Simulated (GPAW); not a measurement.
# Sr2TaGaO6 (I4/m): G0W0 on several meshes in GPAW

How does the mesh move the gap of Sr2TaGaO6 (I4/m)?

Program: GPAW 26.7.0. Level of theory: LDA and many-body steps on it, plane waves. Results are calculated unless marked as measured.

## 1. Set-up

The structure is tetragonal, space group I4/m (No. 87). Conventional cell: a = 5.575 Å, b = 5.575 Å, c = 7.895 Å, α = 90.00°, β = 90.00°, γ = 90.00°. Nearest to Sr lie 12 O at 2.70 to 2.89 Å. Ta has 6 O at 1.97 to 1.98 Å nearest. Ga has 6 O at 1.97 to 1.98 Å nearest. O has 1 Ga at 1.97 Å and 1 Ta at 1.97 Å and 4 Sr at 2.79 Å nearest. Nearest to O lie 1 Ga at 1.98 Å and 1 Ta at 1.98 Å and 4 Sr at 2.70 to 2.89 Å. Farther neighbours and most contacts between anions are not listed.

Coordinates:

```cif
data_structure
_symmetry_space_group_name_H-M 'P 1'
_symmetry_Int_Tables_number 1
_cell_length_a 5.5790
_cell_length_b 5.5790
_cell_length_c 5.5790
_cell_angle_alpha 120.042
_cell_angle_beta 120.042
_cell_angle_gamma 89.927
_cell_volume 122.71
loop_
_atom_site_label
_atom_site_type_symbol
_atom_site_fract_x
_atom_site_fract_y
_atom_site_fract_z
_atom_site_occupancy
Sr1 Sr 0.75000 0.25000 0.50000 1
Sr2 Sr 0.25000 0.75000 0.50000 1
Ta3 Ta 0.50000 0.50000 0.00000 1
Ga4 Ga 0.00000 0.00000 0.00000 1
O5 O 0.24990 0.24990 0.00000 1
O6 O 0.75010 0.75010 0.00000 1
O7 O 0.23270 0.26710 0.49980 1
O8 O 0.26710 0.76730 0.03440 1
O9 O 0.76730 0.73290 0.50020 1
O10 O 0.73290 0.23270 0.96560 1
```

The cell and positions come from the Crystallography Open Database and are kept as given unless a step says otherwise. Spin-orbit coupling is left out unless a step names it.

## 2. Empty states on the mesh, 4×4×4 mesh, 573 bands

This step: GPAW 26.7.0; DFT, LDA, plane waves, PAW.

The sums over transitions need many empty states on a uniform mesh; this step solves for them.

File run.py:

```python
import json
import numpy as np
from gpaw.mpi import world
from gpaw import GPAW

calc = GPAW('gs.gpw').fixed_density(kpts={'size': (4, 4, 4), 'gamma': True},
    parallel={'domain': 1, 'band': 1},
    txt='nscf.txt')
calc.diagonalize_full_hamiltonian(nbands=573)
calc.write('full.gpw', mode='all')
res = {}
kpts = calc.get_ibz_k_points()
res['kpts'] = kpts
res['eigenvalues'] = [calc.get_eigenvalues(kpt=k) for k in range(len(kpts))]
res['n_electrons'] = calc.get_number_of_electrons()

if world.rank == 0:
    with open('result.json', 'w') as f:
        json.dump(res, f, default=lambda x: x.tolist())
```

Run with:

```bash
> mpirun -n 4 gpaw python run.py
```

Numbers of over 12 decimals in the logs are rounded to 6 here.

Log:

```text
Diagonalizing LCAO Hamiltonian
Converting LCAO to pw mode
convergence criteria:
- Maximum integral of absolute [eigenst]ate change: 4e-08 eV^2 / valence electron
maximum number of iterations: 100

SCF iterations
|iter     |     time |      energy | eigst |  dens |
|iter:   1|  |             | +0.62 |       |
|iter:   2|  |             | +0.05 |       |
|iter:   3|  |             | -0.16 |       |
[...]
|iter:  48|  |             | -6.54 |       |
|iter:  49|  |             | -6.73 |       |
[... further lines of this kind ...]
|iter:  57|  |             | -7.46c|       |
SCF steps: 57
  __  _  _
 | _ |_)|_||  |
 |__||  | ||/\| - 26.7.0

Input parameters:
  mode=PW(ecut=600.0),
  convergence={'density': 1e-06, 'bands': -3},
  gpts=array([32, 32, 32]),
  kpts=MonkhorstPack(size=(4, 4, 4), gamma=True),
  maxiter=100,
  nbands=47,
  occupations=Occupations(name='fermi-dirac', width=0.001, fixmagmom=False),
  parallel={'domain': 1, 'band': 1},
  xc=XC(name='LDA')
Matrix size: 4111x4111
# Writing to full.gpw (mode='all')
  [... matrices ...]
```

It took 3.4 min on 4 MPI ranks of Intel Xeon Platinum 8488C (Sapphire Rapids), shared host; peak memory 6.6 GiB; 14 min of CPU time.

Numbers from this step:

```
gap                                                           : 3.940 eV
k of the valence top                                          : 0, 0, 0
k of the conduction bottom                                    : 0, 0, 0
least direct gap                                              : 3.940 eV
k points computed                                             : 14
lowest point of the top converged band, above the valence top : 143.8961 eV
```

On this mesh the gap is 3.940 eV.

## 3. 4×4×4

G0W0 replaces the xc potential by the self-energy, built once from these orbitals. Only a window of levels is corrected, while the sums run over the empty bands that the input names.

This step: G0W0 on LDA, plane waves, PAW.

File run.py:

```python
import json
import numpy as np
from gpaw.mpi import world
from gpaw.response.g0w0 import G0W0

gw = G0W0('full.gpw',
    filename='gw',
    kpts=[0],
    bands=(34, 38),
    ecut=48,
    nbands=92,
    integrate_gamma='WS',
    ppa=True)
gw.calculate()
res = {mode: {k: v for k, v in r.items() if k != 'sigma_eskwn'}
       for mode, r in gw.all_results.items()}

if world.rank == 0:
    with open('result.json', 'w') as f:
        json.dump(res, f, default=lambda x: x.tolist())
```

Run with:

```bash
> mpirun -n 4 gpaw python run.py
```

Log:

```text
Using integrator: PointIntegrator
FrequencyGridDescriptor(from 0.000+0.000j to 0.000+27.211j eV, 2 points)
Nonperiodic BCs:  [False False False]
Using integrator: PointIntegrator
FrequencyGridDescriptor(from 0.000+0.000j to 0.000+27.211j eV, 2 points)
Nonperiodic BCs:  [False False False]
  ___  _ _ _
 |   || | | |
 | | || | | |
 |__ ||_____|
 |___|

BZ k-points: Symmetries present (total): 8

  [... matrices ...]
64 k-points: 4 x 4 x 4 Monkhorst-Pack grid + [1/8,1/8,1/8]
14 k-points in the irreducible part of the Brillouin zone
       k-points in crystal coordinates                weights
   0:     0.00000000    0.00000000    0.00000000          1/64
   1:     0.25000000   -0.25000000    0.00000000          4/64
   2:     0.25000000   -0.25000000    0.25000000          4/64
   3:     0.25000000    0.00000000    0.00000000          8/64
   4:     0.25000000    0.25000000   -0.25000000          2/64
   5:     0.25000000    0.25000000    0.25000000          2/64
   6:     0.50000000    0.00000000    0.25000000          8/64
   7:     0.50000000    0.00000000    0.50000000          4/64
   8:     0.50000000    0.25000000    0.00000000          8/64
   9:     0.50000000    0.25000000    0.25000000          8/64
          ...
  13:     0.50000000    0.50000000    0.50000000          1/64

Distributing spins, k-points and bands (1 x 1 x 4) over 4 processes
Number of blocks: 1

Quasi particle states:
k-points (IBZ indices): [0]
Band range: (34, 38)
  [... matrices ...]
Computational parameters:
Plane wave cut-off: 48 eV
Number of bands: 92
Coulomb cutoff: None
Broadening: 0.1 eV

fxc modes: GW
Kernel: RPA
Using Godby-Needs plasmon-pole approximation:
  Fitting energy: i*E0, E0 = 1.000 Hartree
Summing all q:

Calculating screened Coulomb potential
No Coulomb truncation
FrequencyGridDescriptor(from 0.000+0.000j to 0.000+27.211j eV, 2 points)
Removing empty qpoint cache files...

Calculating chi0 body with:
    Ground state adapter containing:
    Number of spins: 1
    Number of kpoints: 64
    Number of irreducible kpoints: 14
    Number of completely occupied states: 36
    Number of partially occupied states: 36
    Occupied states memory: 18.0 M / cpu

    Linear response parametrization:
    q_c: [0.0, 0.0, 0.0]
    Number of frequency points: 2
    Planewave cutoff: 48.0
    Number of bands: 92
    Number of planewaves: 89
    Broadening (eta): 1e-06
    comm.size: 4
    kncomm.size: 4
    blockcomm.size: 1

    Memory estimate of potentially large arrays:
        chi0_wGG: 0.241730 M / cpu
Integrating chi0 body.

Symmetries of q_c:
    Direct symmetries (Uq -> q): 8
    Indirect symmetries (TUq -> q): 0
In total 8 allowed symmetries.

  [... matrices ...]
14 groups of equivalent kpoints. 78.125% reduction.

Integral kind: response function
Integrating chi0 head and wings.

Symmetries of q_c:
    Direct symmetries (Uq -> q): 8
    Indirect symmetries (TUq -> q): 0
In total 8 allowed symmetries.

  [... matrices ...]
14 groups of equivalent kpoints. 78.125% reduction.

Integral kind: response function wings

Calculating chi0 body with:
    Ground state adapter containing:
    Number of spins: 1
    Number of kpoints: 64
    Number of irreducible kpoints: 14
    Number of completely occupied states: 36
    Number of partially occupied states: 36
    Occupied states memory: 18.0 M / cpu

    Linear response parametrization:
[... the further q-points ...]

Results:
f:      Occupation numbers
eps:     KS-eigenvalues [eV]
vxc:     KS vxc [eV]
exx:     Exact exchange [eV]
sigma:   Self-energies [eV]
dsigma:  Self-energy derivatives
Z:       Renormalization factors
qp:      QP-energies [eV]

k-point 0 (0): (0.000, 0.000, 0.000)                GW
band       f     eps     vxc     exx   sigma  dsigma       Z      qp
                                                                   GW
  34   1.000   6.176 -21.068 -26.049   4.975  -0.268   0.789   6.171
  35   1.000   6.176 -21.068 -26.049   4.975  -0.268   0.789   6.171
  36   0.000  10.116 -18.923 -13.086  -3.190  -0.199   0.834  12.324
  37   0.000  10.116 -18.923 -13.086  -3.190  -0.199   0.834  12.324
```

Elapsed: 1.9 min, on 4 MPI ranks; peak memory 3.4 GiB.

Numbers from this step:

* G0W0 gap on the points computed: 6.152 eV
* least direct G0W0 gap on the computed points: 6.152 eV
* Z at the valence top: 0.7886
* Z at the conduction bottom: 0.8338
* starting gap on the mesh: 3.940 eV
* k of the valence top: 0, 0, 0
* k of the conduction bottom: 0, 0, 0

The gap on the mesh goes from 3.94 eV to 6.15 eV, a correction of +2.21 eV.

## 4. Empty states on the mesh, 6×6×6 mesh, 102 bands

This step: DFT, LDA, plane waves, PAW.

File run.py:

```python
import json
import numpy as np
from gpaw.mpi import world
from gpaw import GPAW

calc = GPAW('gs.gpw').fixed_density(kpts={'size': (6, 6, 6), 'gamma': True},
    nbands=119,
    convergence={'bands': 102},
    txt='nscf.txt')
calc.write('full.gpw', mode='all')
res = {}
kpts = calc.get_ibz_k_points()
res['kpts'] = kpts
res['eigenvalues'] = [calc.get_eigenvalues(kpt=k) for k in range(len(kpts))]
res['n_electrons'] = calc.get_number_of_electrons()

if world.rank == 0:
    with open('result.json', 'w') as f:
        json.dump(res, f, default=lambda x: x.tolist())
```

Run with:

```bash
> mpirun -n 4 gpaw python run.py
```

Log:

```text
Diagonalizing LCAO Hamiltonian
Converting LCAO to pw mode
convergence criteria:
- Maximum integral of absolute [eigenst]ate change: 4e-08 eV^2 / valence electron
maximum number of iterations: 100

SCF iterations
|iter     |     time |      energy | eigst |  dens |
|iter:   1|  |             | +3.46 |       |
|iter:   2|  |             | +2.14 |       |
|iter:   3|  |             | +1.03 |       |
[...]
|iter:  12|  |             | -6.88 |       |
|iter:  13|  |             | -7.36 |       |
|iter:  14|  |             | -7.90c|       |
SCF steps: 14
  __  _  _
 | _ |_)|_||  |
 |__||  | ||/\| - 26.7.0

Input parameters:
  mode=PW(ecut=600.0),
  convergence={'bands': 102},
  gpts=array([32, 32, 32]),
  kpts=MonkhorstPack(size=(6, 6, 6), gamma=True),
  maxiter=100,
  nbands=119,
  occupations=Occupations(name='fermi-dirac', width=0.001, fixmagmom=False),
  parallel={},
  xc=XC(name='LDA')
# Writing to full.gpw (mode='all')
  [... matrices ...]
```

Run time: 75 s. Hardware: 4 MPI ranks; peak memory 1.4 GiB.

This step gave:

* gap: 3.940 eV
* k of the valence top: 0, 0, 0
* k of the conduction bottom: 0, 0, 0
* least direct gap: 3.940 eV
* k points computed: 36
* lowest point of the top converged band, above the valence top: 31.42 eV

On this mesh the gap is 3.940 eV.

## 5. 6×6×6

This step: G0W0 on LDA, plane waves, PAW.

File run.py:

```python
import json
import numpy as np
from gpaw.mpi import world
from gpaw.response.g0w0 import G0W0

gw = G0W0('full.gpw',
    filename='gw',
    kpts=[0],
    bands=(34, 38),
    ecut=48,
    nbands=92,
    integrate_gamma='WS',
    ppa=True)
gw.calculate()
res = {mode: {k: v for k, v in r.items() if k != 'sigma_eskwn'}
       for mode, r in gw.all_results.items()}

if world.rank == 0:
    with open('result.json', 'w') as f:
        json.dump(res, f, default=lambda x: x.tolist())
```

Run with:

```bash
> mpirun -n 4 gpaw python run.py
```

Log:

```text
Using integrator: PointIntegrator
FrequencyGridDescriptor(from 0.000+0.000j to 0.000+27.211j eV, 2 points)
Nonperiodic BCs:  [False False False]
Using integrator: PointIntegrator
FrequencyGridDescriptor(from 0.000+0.000j to 0.000+27.211j eV, 2 points)
Nonperiodic BCs:  [False False False]
  ___  _ _ _
 |   || | | |
 | | || | | |
 |__ ||_____|
 |___|

BZ k-points: Symmetries present (total): 8

  [... matrices ...]
216 k-points: 6 x 6 x 6 Monkhorst-Pack grid + [1/12,1/12,1/12]
36 k-points in the irreducible part of the Brillouin zone
       k-points in crystal coordinates                weights
   0:     0.00000000    0.00000000    0.00000000          1/216
   1:     0.16666667   -0.16666667    0.00000000          4/216
   2:     0.16666667   -0.16666667    0.16666667          4/216
[...]
9:     0.33333333   -0.16666667   -0.16666667          8/216
          ...
  35:     0.50000000    0.50000000    0.50000000          1/216

Distributing spins, k-points and bands (1 x 1 x 4) over 4 processes
Number of blocks: 1

Quasi particle states:
k-points (IBZ indices): [0]
Band range: (34, 38)
  [... matrices ...]
Computational parameters:
Plane wave cut-off: 48 eV
Number of bands: 92
Coulomb cutoff: None
Broadening: 0.1 eV

fxc modes: GW
Kernel: RPA
Using Godby-Needs plasmon-pole approximation:
  Fitting energy: i*E0, E0 = 1.000 Hartree
Summing all q:

Calculating screened Coulomb potential
No Coulomb truncation
FrequencyGridDescriptor(from 0.000+0.000j to 0.000+27.211j eV, 2 points)
Removing empty qpoint cache files...

Calculating chi0 body with:
    Ground state adapter containing:
    Number of spins: 1
    Number of kpoints: 216
    Number of irreducible kpoints: 36
    Number of completely occupied states: 36
    Number of partially occupied states: 36
    Occupied states memory: 18.0 M / cpu

    Linear response parametrization:
    q_c: [1.3877787807814457e-17, 1.3877787807814457e-17, 1.3877787807814457e-17]
    Number of frequency points: 2
    Planewave cutoff: 48.0
    Number of bands: 92
    Number of planewaves: 89
    Broadening (eta): 1e-06
    comm.size: 4
    kncomm.size: 4
    blockcomm.size: 1

    Memory estimate of potentially large arrays:
        chi0_wGG: 0.241730 M / cpu
Integrating chi0 body.

Symmetries of q_c:
    Direct symmetries (Uq -> q): 8
    Indirect symmetries (TUq -> q): 0
In total 8 allowed symmetries.

  [... matrices ...]
36 groups of equivalent kpoints. 83.333333% reduction.

Integral kind: response function
Integrating chi0 head and wings.

Symmetries of q_c:
    Direct symmetries (Uq -> q): 8
    Indirect symmetries (TUq -> q): 0
In total 8 allowed symmetries.

  [... matrices ...]
36 groups of equivalent kpoints. 83.333333% reduction.

Integral kind: response function wings

Calculating chi0 body with:
    Ground state adapter containing:
    Number of spins: 1
    Number of kpoints: 216
    Number of irreducible kpoints: 36
    Number of completely occupied states: 36
    Number of partially occupied states: 36
[... the further q-points ...]

Results:
f:      Occupation numbers
eps:     KS-eigenvalues [eV]
vxc:     KS vxc [eV]
exx:     Exact exchange [eV]
sigma:   Self-energies [eV]
dsigma:  Self-energy derivatives
Z:       Renormalization factors
qp:      QP-energies [eV]

k-point 0 (0): (0.000, 0.000, 0.000)                GW
band       f     eps     vxc     exx   sigma  dsigma       Z      qp
                                                                   GW
  34   1.000   6.176 -21.068 -26.047   4.975  -0.268   0.789   6.173
  35   1.000   6.176 -21.068 -26.047   4.975  -0.268   0.789   6.173
  36   0.000  10.116 -18.923 -13.089  -3.195  -0.199   0.834  12.318
  37   0.000  10.116 -18.923 -13.089  -3.195  -0.199   0.834  12.318
```

It took 21 min on 4 MPI ranks; peak memory 6.3 GiB.

This step gave:

```
G0W0 gap on the points computed              : 6.144 eV
least direct G0W0 gap on the computed points : 6.144 eV
Z at the valence top                         : 0.7886
Z at the conduction bottom                   : 0.8340
starting gap on the mesh                     : 3.940 eV
k of the valence top                         : 0, 0, 0
k of the conduction bottom                   : 0, 0, 0
```

Against G0W0 in GPAW (4×4×4 mesh, 92 bands, screening to 48 eV, Godby-Needs plasmon pole), the gap moves by −0.008 eV.

## 6. The runs together

Times are wall times on 4 MPI ranks of Intel Xeon Platinum 8488C (Sapphire Rapids), shared host, good to a factor of about two.

```
  run   mesh  bands  screening cutoff (eV)  DFT gap (eV)  gap on the mesh (eV)  direct (eV)     time
4×4×4  4×4×4     92                     48         3.940                 6.152        6.152  1.9 min
6×6×6  6×6×6     92                     48         3.940                 6.144        6.144   21 min
```

## 7. Outcome

| Item | Value |
| --- | --- |
| 4×4×4 | 6.152 eV |
| 6×6×6 | 6.144 eV |
| known limits | not at the basis limit; no spin-orbit coupling |

In words: 6×6×6: −0.008 eV against 4×4×4. Bands and cutoff are finite, so the gap is not at the basis limit. The miss can reach some tenths of an eV and take either sign; the mesh is an error of its own. These stock PAW sets were not made for GW; the filled d or f shell of Ga and Ta lies in the frozen core, which bears on start and correction. In the G0W0 runs levels were corrected at 1 k point alone, so a gap called «on the mesh» is the least over those, and an edge elsewhere would be missed. The many-body steps are scalar-relativistic: spin-orbit coupling is not in them.

[Paths, hosts, dates, memory and timing lines, banners, echoed tables and standing remarks are left out of the program output.]

[Logs are printed without paths, hosts, clocks, repeated set-up lines and the standing remarks that a program may print on its own settings, such as how far it seeks lower states.]

[Runs of the session that timed out or met a known fault of the program may be left out.]

[Hosts, paths, dates, database ids (printed as entryN), source tags and the programs' standing remarks are cut or masked in the printed files.]
